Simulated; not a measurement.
**How Li2O absorbs and reflects light**

Aim: the dielectric function of Li2O, and the optical constants that follow from it.

Main program and level: unnamed code; DFT, PBE, plane-wave PAW, default files, scalar-relativistic, independent-particle optical response without local fields.

## (1) The starting structure

The structure is cubic, space group Fm-3m (No. 225). Conventional cell: a = 4.610 Å, b = 4.610 Å, c = 4.610 Å, α = 90.00°, β = 90.00°, γ = 90.00°. Nearest to O lie 8 Li at 2.00 Å. Nearest to Li lie 4 O at 2.00 Å. Farther neighbours and most contacts between anions are not listed.

As a file:

```cif
data_structure
_symmetry_space_group_name_H-M 'P 1'
_symmetry_Int_Tables_number 1
_cell_length_a 3.2598
_cell_length_b 3.2598
_cell_length_c 3.2598
_cell_angle_alpha 60.000
_cell_angle_beta 60.000
_cell_angle_gamma 60.000
_cell_volume 24.49
loop_
_atom_site_label
_atom_site_type_symbol
_atom_site_fract_x
_atom_site_fract_y
_atom_site_fract_z
_atom_site_occupancy
O1 O 0.00000 0.00000 0.00000 1
Li2 Li 0.75000 0.75000 0.75000 1
Li3 Li 0.25000 0.25000 0.25000 1
```

## (2) Ground state and bands

First the ground state: is it a metal or has it a gap?

This step: DFT, PBE, plane-wave PAW, default files, scalar-relativistic, ground state.

input.yaml reads:

```yaml
crystal:
  lattice:
    - [0.0, 2.305, 2.305]
    - [2.305, 0.0, 2.305]
    - [2.305, 2.305, 0.0]
  atoms:
    - { symbol: O, position: [0.0, 0.0, 0.0] }
    - { symbol: Li, position: [0.75, 0.75, 0.75] }
    - { symbol: Li, position: [0.25, 0.25, 0.25] }
kpoints:
  mp_grid: { grid: [8, 8, 8] }
  band_path:
    path:
      - [[0.0, 0.0, 0.0], [0.5, 0.0, 0.5], [0.5, 0.25, 0.75], [0.375, 0.375, 0.75], [0.0, 0.0, 0.0], [0.5, 0.5, 0.5], [0.625, 0.25, 0.625], [0.5, 0.25, 0.75], [0.5, 0.5, 0.5], [0.375, 0.375, 0.75]]
      - [[0.625, 0.25, 0.625], [0.5, 0.0, 0.5]]
    npoints: 6
scf:
  occupations: { method: fermi_dirac, width: 0.05 }
  n_extra_bands: 7
hamiltonian:
  xc: pbe
  pseudopotentials: { kind: paw }
output:
  forces: true
  stress: true
  populations: true
  write_bands: true
  write_density: true
  write_potential: true
  elf: true
  volumetric_format: npy
```

On the command line:

```console
dft run input.yaml --threads 4 --pin off --max-ram 8192MiB --backend cpu --events-out ev --progress --plain --runs-dir out
```

Numbers of over 12 decimals in the logs are rounded to 6 here.

The program printed:

```text
scf.n_extra_bands = 7 over 6 filled bands (N_el = 12.0): the run solves 13 bands
Engine: dft, x86_64-unknown-linux-gnu
Pseudopotentials: kind: paw
Pseudopotential: O, paw, valence charge 6, recommended cutoff 420 eV (normal), O.paw
Pseudopotential: Li, paw, valence charge 3, recommended cutoff 420 eV (normal), Li.paw
Functional definition: PBE
  parameter kappa = 0.804
  parameter beta = 0.066725
  exchange = pbe_x(kappa = kappa, mu = beta*pi^2/3)
  correlation = pbe_c(beta = beta)
Crystal: 3 atoms, lattice volume = 24.493 Å³
Basis set: ecut = 420 eV, 531 PW (Γ), exchange–correlation on 48×48×48 points (8 copies of the dense FFT grid, shifted against one another)
Bands: 13, of which v1, the nominal top of the filled ones, is band 6 counted from 1 (5 counted from 0)
Symmetry: 48 space group operations
Space group: Fm-3m (ITA 225), of the structure as read, at distance tolerance 2.9e-5 Å
k-points: 29 of 512
Non-local potential: O, projectors of the file, l = 0: 2, l = 1: 2, l = 2: 1
Non-local potential: Li, projectors of the file, l = 0: 3, l = 1: 2, l = 2: 1
PAW form: soft (Blöchl's): semilocal exchange-correlation on the pseudo side does not see the compensation charge
PAW one-centre angular grid: O, 110 points (default); XC on 64 Gauss nodes
PAW one-centre angular grid: Li, 110 points (default); XC on 64 Gauss nodes
Initial density: superposition of atomic densities (neutral atoms: chi_scale 0, normalization atom), corrected by the library's trained network
Initial wavefunctions: pseudopotential atomic-orbital guess
Functional: x = pbe(κ = 0.804, μ = 0.219515), c = pbe(β = 0.066725)
SCF iter   1: F=—  HF=-979.862063 eV  |F-HF|=—  |Δ(HF+E_count)|=         —  Δρ=4.94e-4  dr2=9.35e-6  ethr=1.77e-3  ⟨swp⟩=5.0  Hψ=1878  notcnv=0  defer=5
preconditioner: auto → none  [insulator: Δε(μ)=5.000 eV  Ē_g=19.404 eV  σ=0.050 eV  W_gap=1.00  n_scr=8 (ndim 8)  ℏωp=21.2 eV  f_vac=0.000  D(μ)=0.00/eV (n_scr^D=0)  ε∞_Penn≈2.2]
SCF iter   2: F=—  HF=-979.862083 eV  |F-HF|=—  |Δ(HF+E_count)|=   1.99e-5  Δρ=5.53e-4  dr2=5.72e-5  ethr=7.79e-8  ⟨swp⟩=2.4  Hψ=778  notcnv=0  defer=46
SCF iter   3: F=—  HF=-979.862091 eV  |F-HF|=—  |Δ(HF+E_count)|=   8.24e-6  Δρ=2.40e-4  dr2=1.10e-5  ethr=7.79e-8  ⟨swp⟩=2.0  Hψ=438  notcnv=0  defer=46
iter 4 did not close the SCF: its close was put off for the readings that it lacked (scf_convergence_deferred on its scf_iter line)
SCF iter   4: F=-979.862097 eV  HF=-979.862097 eV  |F-HF|=1.92e-8  |Δ(HF+E_count)|=   6.05e-6  Δρ=3.24e-5  dr2=8.44e-8  ethr=7.79e-8  ⟨swp⟩=2.1  Hψ=432  notcnv=0  defer=46
iter 5 did not close the SCF: its close was put off for the readings that it lacked (scf_convergence_deferred on its scf_iter line)
SCF iter   5: F=-979.862097 eV  HF=-979.862097 eV  |F-HF|=8.03e-10  |Δ(HF+E_count)|=   4.40e-8  Δρ=3.25e-6  dr2=1.54e-9  ethr=7.03e-10  ⟨swp⟩=2.9  Hψ=465  notcnv=0  defer=46
SCF iter   6: F=-979.862097 eV  HF=-979.862097 eV  |F-HF|=1.08e-10  |Δ(HF+E_count)|=  2.31e-11  Δρ=8.77e-7  dr2=1.42e-10  ethr=1.28e-11  ⟨swp⟩=7.1  Hψ=1728  notcnv=0
SCF 1 converged in 6 iterations: F = -979.862097 eV  dr2 = 1.42e-10
  greatest PAW one-centre occupation: 1.000 electrons in one spin orbital (limit 2), on the Li atom at site 2 (counted from 0), in its partial waves of l = 0
NSCF: frozen V_eff on 62 k-points
SCF converged after 6 iterations
Free energy (F): -979.862097 eV
Harris-Foulkes:  -979.862097 eV  (|F-HF|=1.08e-10)
Internal energy: -979.862097 eV  (E = F + TS)
E sigma→0 (E₀):  -979.862097 eV
Fermi energy:    5.504143 eV
--- Per-component energies (eV) ---
  E_band       = -173.201159
  E_kinetic    = 222.819302
  E_local      = -566.641617  (includes V_loc(G=0)·N_el)
  E_nonlocal   = -18.066988
  E_hartree    = 187.352496
  E_xc         = -97.606366
  E_vxc        = -124.917158  (∫ρ·V_xc dr)
  E_paw        = -200.240033  (= ΣΔE_a)
  E_vpaw       = -61.102074  (= ΣTr[D̂ρ^β])
  E_aug_tail   = 0.002620  (compensation charges beyond the density's cutoff)
  E_ewald      = -507.481511
  E_smearing   = -0.000000  (= −TS)
  E_closure    = -0.000000  (closes the sum)
  Σ components = -979.862097   (vs F -979.862097, Δ=0.00e0)
--- Forces (eV/Å), atoms counted from 1 ---
  atom   1  O     -0.00000000     0.00000000    -0.00000000
  atom   2  Li     0.00000000    -0.00000000     0.00000000
  atom   3  Li     0.00000000     0.00000000    -0.00000000
  max |Σ_I F_I| component: 1.85e-17 eV/Å
--- Stress (GPa, compression-positive) ---
        0.848849       0.000000      -0.000000
        0.000000       0.848849      -0.000000
        0.000000       0.000000       0.848849
  P = ⅓ Tr σ = 0.8488 GPa (8.488 kbar)
--- Band table (eV; the first three rows and the last of 29) ---
  k-point 0: bands = [... 2 lower, -12.4790, 2.9729, 2.9729, 2.9729, 8.2851, 14.9530, 14.9530, 14.9530, ... 3 higher]
  k-point 1: bands = [... 2 lower, -12.4491, 2.4608, 2.9013, 2.9013, 8.7029, 14.9736, 15.1694, 15.1694, ... 3 higher]
  k-point 2: bands = [... 2 lower, -12.3732, 1.4152, 2.7365, 2.7365, 9.7032, 14.7528, 15.4302, 15.4302, ... 3 higher]
  k-point 28: bands = [... 2 lower, -12.1975, 1.1416, 1.4786, 1.4786, 10.1786, 13.4511, 17.1526, 17.1526, ... 3 higher]
--- Löwdin populations: 3 sites ---
  site symbol       q [e]
     0      O      7.2862
     1     Li      2.2787
     2     Li      2.2787
  spilling = 0.013038 (of n_electrons = 12.000000)
```

Wall time 0.35 s (4 threads of Intel Xeon Platinum 8559C (Emerald Rapids), shared host); peak memory 0.35 GiB.

Read-outs, printed or worked out from the files:

```
free energy                  : -979.8621 eV
Fermi energy                 : 5.504 eV
gap by band count            : 5.004 eV
electrons                    : 12
symmetry operations          : 48
pressure                     : 0.8488 GPa
gap on the k-mesh            : 5.004 eV
volume                       : 24.49 Å³
gap on the path              : 5.004 eV
least direct gap on the path : 5.312 eV
```

There is a gap, 5.00 eV on the path, so no carriers' term is needed. The cell is left with a pressure of 0.8 GPa, as it stands unrelaxed at this level.

The electronic bands at the labelled points (eV, zero at the Fermi level; v1 is the highest filled band, c1 the lowest empty one):

| point | v3 | v2 | v1 | c1 | c2 | c3 | c4 |
| --- | --- | --- | --- | --- | --- | --- | --- |
| Γ | -2.53 | -2.53 | -2.53 | 2.78 | 9.45 | 9.45 | 9.45 |
| halfway | -3.60 | -3.27 | -3.27 | 3.61 | 10.09 | 10.09 | 11.09 |
| X | -4.13 | -3.92 | -3.92 | 2.47 | 11.07 | 11.07 | 12.27 |
| halfway | -4.16 | -4.10 | -3.95 | 3.38 | 9.62 | 11.24 | 12.08 |
| W | -4.36 | -4.03 | -4.03 | 4.67 | 7.95 | 11.65 | 11.65 |
| halfway | -4.48 | -4.05 | -3.79 | 4.34 | 8.49 | 11.26 | 11.82 |
| K | -4.56 | -4.05 | -3.62 | 4.05 | 9.13 | 10.83 | 11.87 |
| halfway | -4.25 | -3.33 | -2.76 | 4.59 | 8.64 | 10.25 | 11.38 |
| Γ | -2.53 | -2.53 | -2.53 | 2.78 | 9.45 | 9.45 | 9.45 |
| halfway | -4.09 | -2.77 | -2.77 | 4.20 | 9.25 | 9.93 | 9.93 |
| L | -5.31 | -2.98 | -2.98 | 6.73 | 7.34 | 9.58 | 9.58 |
| halfway | -5.08 | -3.45 | -3.23 | 5.58 | 7.88 | 10.20 | 10.82 |
| U | -4.56 | -4.05 | -3.62 | 4.05 | 9.13 | 10.83 | 11.87 |
| halfway | -4.48 | -4.05 | -3.79 | 4.34 | 8.49 | 11.26 | 11.82 |
| W | -4.36 | -4.03 | -4.03 | 4.67 | 7.95 | 11.65 | 11.65 |
| halfway | -5.00 | -3.54 | -3.34 | 5.46 | 7.78 | 10.59 | 10.95 |
| L | -5.31 | -2.98 | -2.98 | 6.73 | 7.34 | 9.58 | 9.58 |
| halfway | -5.08 | -3.45 | -3.23 | 5.58 | 7.88 | 10.20 | 10.82 |
| K | -4.56 | -4.05 | -3.62 | 4.05 | 9.13 | 10.83 | 11.87 |
| jump to U | -4.56 | -4.05 | -3.62 | 4.05 | 9.13 | 10.83 | 11.87 |
| halfway | -4.14 | -4.12 | -3.84 | 2.95 | 10.42 | 10.99 | 12.17 |
| X | -4.13 | -3.92 | -3.92 | 2.47 | 11.07 | 11.07 | 12.27 |

The electronic bands as a text plot (rows in eV, shown from -5.3 to 8.5 only):

```
    8.2 |            ++   +             +    +   +++        +
    7.6 |                  ++            ++++       ++++++++
    7.0 |
    6.5 |                                ++            +++
    5.9 |                               +  +          +   +
    5.3 |                 +++          +    ++      ++     ++
    4.7 |             +      ++               +  +++
    4.2 |           ++ +++            +        ++            +
    3.6 |  +++                 +    ++                        +
    3.0 |++   ++   +            ++++                           +
    2.4 |       +++                                             +
    1.9 |
    1.3 |
    0.7 |
    0.1 |
   -0.4 |
   -1.0 |
   -1.6 |
   -2.2 |
   -2.7 |****              ****************             **
   -3.3 |  ***            *  ***    **    *****     **** ****
   -3.9 |    ****************         *      ********       *****
   -4.5 |           ****** ****        *      ******         **
   -5.0 |                 *             ******      *********
         Γ       X    W  K        Γ      L     U  W     L   K|U X
```

Electrostatic potential energy in the ac plane of a cell with a along [110], b along [-110] and c along [001] of the cube at fractional y = 0.000, with atoms of O and Li within 0.2 Å of it. With pseudopotentials it is smooth inside the atoms' cores, unlike the true potential.

Ten even steps from '0' (-36 eV) to '9' (7 eV), each cell a mean:
```
039989961039989961
689756897689756897
998412799998412799
998523799998523799
999877999999877999
999999999999999999
999989999999989999
999755899999755899
998412699998412699
998523799998523799
269877984269877984
028999950028999950
```

Valence density in the ac plane of a cell with a along [110], b along [-110] and c along [001] of the cube at fractional y = 0.000, with atoms of O and Li within 0.2 Å of it. It is the smooth field of the valence electrons, not physical close to the nuclei.

Ten even steps from '_' (0.0 e/Å³) to '@' (6.9 e/Å³), each cell a mean:
```
##--__________::**##--__________::**
::..____::..____..::..____::..____..
______::@@**____________::@@**______
______..**--____________..**--______
____________________________________
____________________________________
____________________________________
________::..______________::..______
______::@@**____________::@@**______
______..**--____________..**--______
==::__________..--==::__________..--
@@==..________::##@@==..________::##
```

## (3) Spectrum

With the density converged, the vertical transitions are summed over the zone.

This step: DFT, PBE, plane-wave PAW, default files, scalar-relativistic, independent-particle optical response without local fields.

input.yaml, the sections that differ from step 2:

```yaml
kpoints:
  mp_grid: { grid: [8, 8, 8] }
scf:
  occupations: { method: fixed }
output:
  optics:
    e_range: [0, 22]
    de: 0.05
    sigma: 0.2
    nscf_kmesh: { grid: [12, 12, 12] }
    bands: { spectra_wanted_up_to: 22 }
# crystal, hamiltonian: as in step 2
```

The program printed:

```text
[...]
Crystal: 3 atoms, lattice volume = 24.493 Å³
Basis set: ecut = 420 eV, 531 PW (Γ)
Bands: 10, of which v1, the nominal top of the filled ones, is band 6 counted from 1 (5 counted from 0)
Symmetry: 48 space group operations
[...]
k-points: 29 of 512
[...]
SCF iter   1: F=—  HF=-979.862203 eV  |F-HF|=—  |Δ(HF+E_count)|=         —  Δρ=4.92e-4  dr2=8.84e-6  ethr=1.77e-3  ⟨swp⟩=3.9  Hψ=1517  notcnv=0  defer=35
[...]
SCF iter   9: F=-979.862108 eV  HF=-979.862108 eV  |F-HF|=3.41e-13  |Δ(HF+E_count)|=  1.41e-11  Δρ=5.00e-8  dr2=5.12e-13  ethr=1.00e-12  ⟨swp⟩=1.9  Hψ=1005  notcnv=0
SCF 1 converged in 9 iterations: F = -979.862108 eV  dr2 = 5.12e-13
[...]
NSCF: frozen V_eff on 72 k-points
[...]
output.optics: what the bands over the 21 summed would add to eps1, eps2 and the energy-loss function is held between a lower and an upper bound (6 Lanczos steps). eps1, eps2 and their loss function (loss_summed_bands) are given on every row as the summed bands alone make them. Along an axis, on a row where the two bounds hold the loss function to about 1 % of the greater of itself and 0.5 % of |1/eps|, its cell (loss_completed) is given, with the completed eps1 and eps2 that it is formed of (a cell that is left empty reads nan in the table and null in the record). The two bounds hold it so along every axis on all 441 rows up to 22.000 eV. [rest of the remark cut]
SCF converged after 9 iterations
Free energy (F): -979.862108 eV
[...]
Internal energy: -979.862108 eV  (E = F + TS)
E sigma→0 (E₀):  -979.862108 eV
Fermi energy:    2.972782 eV
[...]
--- Band table (eV; the first three rows and the last of 29) ---
[...]
```

Elapsed: 1.7 s, on 4 threads; peak memory 0.55 GiB.

Read-outs, printed or worked out from the files:

```
electronic dielectric constant ε∞, mean over x, y and z (by symmetry where fewer were run) : 2.986
absorption onset, first axis (α over 10⁴ cm⁻¹, or the direct gap if that lies higher)      : 5.312 eV
main peak of Im epsilon, first axis                                                        : 7.011 eV
centre of weight of the strongest loss peak in the window                                  : 9.443 eV
least direct gap on the mesh                                                               : 5.312 eV
bands summed                                                                               : 21
spectra valid up to                                                                        : 34.71 eV
program's estimate of the k-sum error in Im epsilon                                        : 0.22 %
electrons in the f-sum                                                                     : 7.193
```

Im ε, any direction against photon energy; read off at these points:

| photon energy (eV) | Im ε, any direction |
| --- | --- |
| 4.50 | 0 |
| 5.00 | 0.00313 |
| 5.50 | 0.463 |
| 6.00 | 0.932 |
| 6.50 | 2.32 |
| 7.00 | 5.03 |
| 7.50 | 4.30 |
| 8.00 | 3.85 |
| 8.50 | 4.16 |
| 9.00 | 2.45 |
| 9.50 | 0.389 |
| 10.00 | 0.110 |
| 10.50 | 0.528 |
| 11.00 | 2.68 |
| 11.50 | 2.54 |
| 12.00 | 2.60 |
| 12.50 | 2.92 |
| 12.85 | 4.43 |
| 13.00 | 4.29 |
| 13.50 | 3.35 |
| 14.00 | 2.65 |
| 14.50 | 1.85 |
| 15.00 | 1.39 |
| 15.50 | 1.17 |
| 16.00 | 1.04 |
| 16.50 | 0.831 |
| 17.00 | 0.887 |
| 17.50 | 1.00 |
| 18.00 | 0.890 |
| 18.50 | 0.798 |
| 19.00 | 0.730 |
| 19.50 | 0.684 |
| 20.00 | 0.556 |
| 20.50 | 0.431 |
| 21.00 | 0.336 |
| 21.50 | 0.254 |
| 22.00 | 0.246 |

Table of Re ε, any direction by photon energy:

| photon energy (eV) | Re ε, any direction |
| --- | --- |
| 0 | 2.99 |
| 1 | 3.01 |
| 2 | 3.09 |
| 3 | 3.23 |
| 4 | 3.51 |
| 5 | 4.14 |
| 6 | 5.14 |
| 7 | 4.35 |
| 8 | 1.89 |
| 9 | -0.496 |
| 10 | 1.73 |
| 11 | 3.11 |
| 12 | 2.21 |
| 13 | 0.912 |
| 14 | -0.502 |
| 15 | -0.387 |
| 16 | -0.0195 |
| 17 | 0.394 |
| 18 | 0.246 |
| 19 | 0.269 |
| 20 | 0.229 |
| 21 | 0.367 |
| 22 | 0.587 |

Values under 1 per cm are given as 1. Table of absorption coefficient, any direction by photon energy:

photon energy (eV), log10 absorption coefficient, any direction (1/cm) and a bar:
```
     0.00        0.0 
     1.00        0.0 
     2.00        0.0 
     3.00        0.0 
     4.00        0.0 
     5.00        2.6 ############
     6.00        5.1 ########################
     7.00        5.9 ############################
     8.00        5.9 #############################
     9.00        6.0 #############################
    10.00        4.6 ######################
    11.00        5.9 ############################
    12.00        6.0 #############################
    13.00        6.2 ##############################
    14.00        6.3 ##############################
    15.00        6.2 ##############################
    16.00        6.1 #############################
    17.00        6.0 #############################
    18.00        6.0 #############################
    19.00        6.0 #############################
    20.00        5.9 #############################
    21.00        5.7 ############################
    22.00        5.5 ###########################
```

Refractive index n and extinction k against photon energy:

| photon energy (eV) | n | k |
| --- | --- | --- |
| 0.0 | 1.73 | 0 |
| 0.5 | 1.73 | 0 |
| 1.0 | 1.73 | 0 |
| 1.5 | 1.74 | 0 |
| 2.0 | 1.76 | 0 |
| 2.5 | 1.77 | 0 |
| 3.0 | 1.80 | 0 |
| 3.5 | 1.83 | 0 |
| 4.0 | 1.87 | 0 |
| 4.5 | 1.93 | 0 |
| 5.0 | 2.03 | 7.7e-4 |
| 5.5 | 2.19 | 0.106 |
| 6.0 | 2.28 | 0.205 |
| 6.5 | 2.56 | 0.454 |
| 7.0 | 2.35 | 1.07 |
| 7.5 | 1.94 | 1.11 |
| 8.0 | 1.76 | 1.10 |
| 8.5 | 1.62 | 1.28 |
| 9.0 | 1.00 | 1.22 |
| 9.5 | 0.635 | 0.306 |
| 10.0 | 1.31 | 0.0418 |
| 10.5 | 1.81 | 0.146 |
| 11.0 | 1.90 | 0.705 |
| 11.5 | 1.65 | 0.769 |
| 12.0 | 1.68 | 0.774 |
| 12.5 | 1.86 | 0.785 |
| 13.0 | 1.63 | 1.32 |
| 13.5 | 1.25 | 1.34 |
| 14.0 | 1.05 | 1.26 |
| 14.5 | 0.820 | 1.13 |
| 15.0 | 0.727 | 0.957 |
| 15.5 | 0.728 | 0.801 |
| 16.0 | 0.714 | 0.728 |
| 16.5 | 0.693 | 0.599 |
| 17.0 | 0.826 | 0.537 |
| 17.5 | 0.813 | 0.617 |
| 18.0 | 0.764 | 0.582 |
| 18.5 | 0.733 | 0.544 |
| 19.0 | 0.724 | 0.505 |
| 19.5 | 0.702 | 0.487 |
| 20.0 | 0.644 | 0.432 |
| 20.5 | 0.639 | 0.338 |
| 21.0 | 0.657 | 0.255 |
| 21.5 | 0.715 | 0.178 |
| 22.0 | 0.782 | 0.157 |

Table of reflectivity at normal incidence, any direction by photon energy; read off at these points:

| photon energy (eV) | reflectivity at normal incidence, any direction (%) |
| --- | --- |
| 0.00 | 7.12 |
| 0.50 | 7.14 |
| 1.00 | 7.22 |
| 1.50 | 7.34 |
| 2.00 | 7.53 |
| 2.50 | 7.79 |
| 3.00 | 8.14 |
| 3.50 | 8.60 |
| 4.00 | 9.23 |
| 4.50 | 10.1 |
| 5.00 | 11.6 |
| 5.50 | 14.1 |
| 6.00 | 15.5 |
| 6.50 | 20.5 |
| 7.00 | 24.0 |
| 7.50 | 21.4 |
| 8.00 | 20.1 |
| 8.50 | 23.8 |
| 9.00 | 27.2 |
| 9.20 | 28.6 |
| 9.50 | 8.20 |
| 10.00 | 1.88 |
| 10.50 | 8.50 |
| 11.00 | 14.7 |
| 11.50 | 13.3 |
| 12.00 | 13.6 |
| 12.50 | 15.4 |
| 13.00 | 24.7 |
| 13.50 | 27.0 |
| 14.00 | 27.6 |
| 14.30 | 29.1 |
| 14.50 | 28.4 |
| 15.00 | 25.4 |
| 15.50 | 19.7 |
| 16.00 | 17.6 |
| 16.50 | 14.0 |
| 17.00 | 8.80 |
| 17.50 | 11.3 |
| 17.70 | 11.6 |
| 18.00 | 11.4 |
| 18.50 | 11.1 |
| 19.00 | 10.3 |
| 19.50 | 10.4 |
| 20.00 | 10.8 |
| 20.50 | 8.73 |
| 21.00 | 6.49 |
| 21.50 | 3.81 |
| 22.00 | 2.25 |

(Part 1 of 2 ends here.)

[Logs are printed without paths, hosts, clocks, repeated set-up lines and the standing remarks that a program may print on its own settings, such as how far it seeks lower states.]

[Hosts, paths, dates, database ids (printed as entryN), source tags and the programs' standing remarks are cut or masked in the printed files.]
